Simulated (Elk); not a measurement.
## CaF2 (Fm-3m): refractive index against wavelength

The refractive index of CaF2 (Fm-3m) below the direct gap (7.59 eV on the mesh) is read from one computed spectrum, n = √(Re ε).

The structure is cubic, space group Fm-3m (No. 225). Conventional cell: a = 5.462 Å, b = 5.462 Å, c = 5.462 Å, α = 90.00°, β = 90.00°, γ = 90.00°. Around Ca on site a lie 8 F at 2.37 Å. F on site c is surrounded by 4 Ca at 2.37 Å.

Method: Elk 11.2.3 (patched build), PBE, independent particles, k-mesh 10×10×10, Lorentzian half width 0.15 eV.

Launch of the response step: `OMP_NUM_THREADS=4 elk`. The run took 14 s, its band step included, on 4 threads of Arm Neoverse V1 (shared host).

| wavelength (nm) | photon energy E (eV) | n |
| --- | --- | --- |
| 532 | 2.331 | 1.5092 |
| 450 | 2.755 | 1.5147 |
| 405 | 3.061 | 1.5195 |
| 365 | 3.397 | 1.5255 |
| 308 | 4.025 | 1.5392 |
| 266 | 4.661 | ? |
| 248 | 4.999 | 1.5685 |

In the single-oscillator model n² − 1 = E₀E_d/(E₀² − E²), so 1/(n² − 1) = E₀/E_d − E²/(E₀E_d) is linear in E².

Working, on the rows shown:

| x = E² (eV²) | y = 1/(n² − 1) |
| --- | --- |
| 5.43137 | 0.782666 |
| 7.59115 | 0.772609 |
| 9.37179 | 0.764012 |
| 11.5384 | 0.753494 |
| 16.2043 | 0.730387 |
| 24.9936 | 0.684841 |

Means: x̄ = 12.522, ȳ = 0.748. Σ(x − x̄)(y − ȳ) = -1.276, Σ(x − x̄)² = 254.6. Slope = -1.276 / 254.6 = -0.00501; intercept = ȳ − slope · x̄ = 0.81074. Turned back into n, the line misses the rows shown by at most 0.00051.

Task: Fill in the last column of the withheld row.

Result: At x = 21.725 the line gives y = 0.70189, that is 1.5572. The run gave 1.5570, so the interpolation is off by 0.00015, 0.3 % of the range in the table.

Refitted with all rows, the slope is -0.005005 and the intercept 0.81069. These give E₀ = √(intercept/−slope) = 12.73 eV and E_d = E₀/intercept = 15.7 eV; E₀ is 1.7 times the direct gap. The electronic limit at long wavelengths, without lattice vibrations, is n = √(1 + 1/intercept) = 1.494. Excitons are left out and so are local fields; PBE gaps are as a rule too small. The values come from a sum over the points of one k-mesh and carry its error, which grows as the direct gap shrinks.
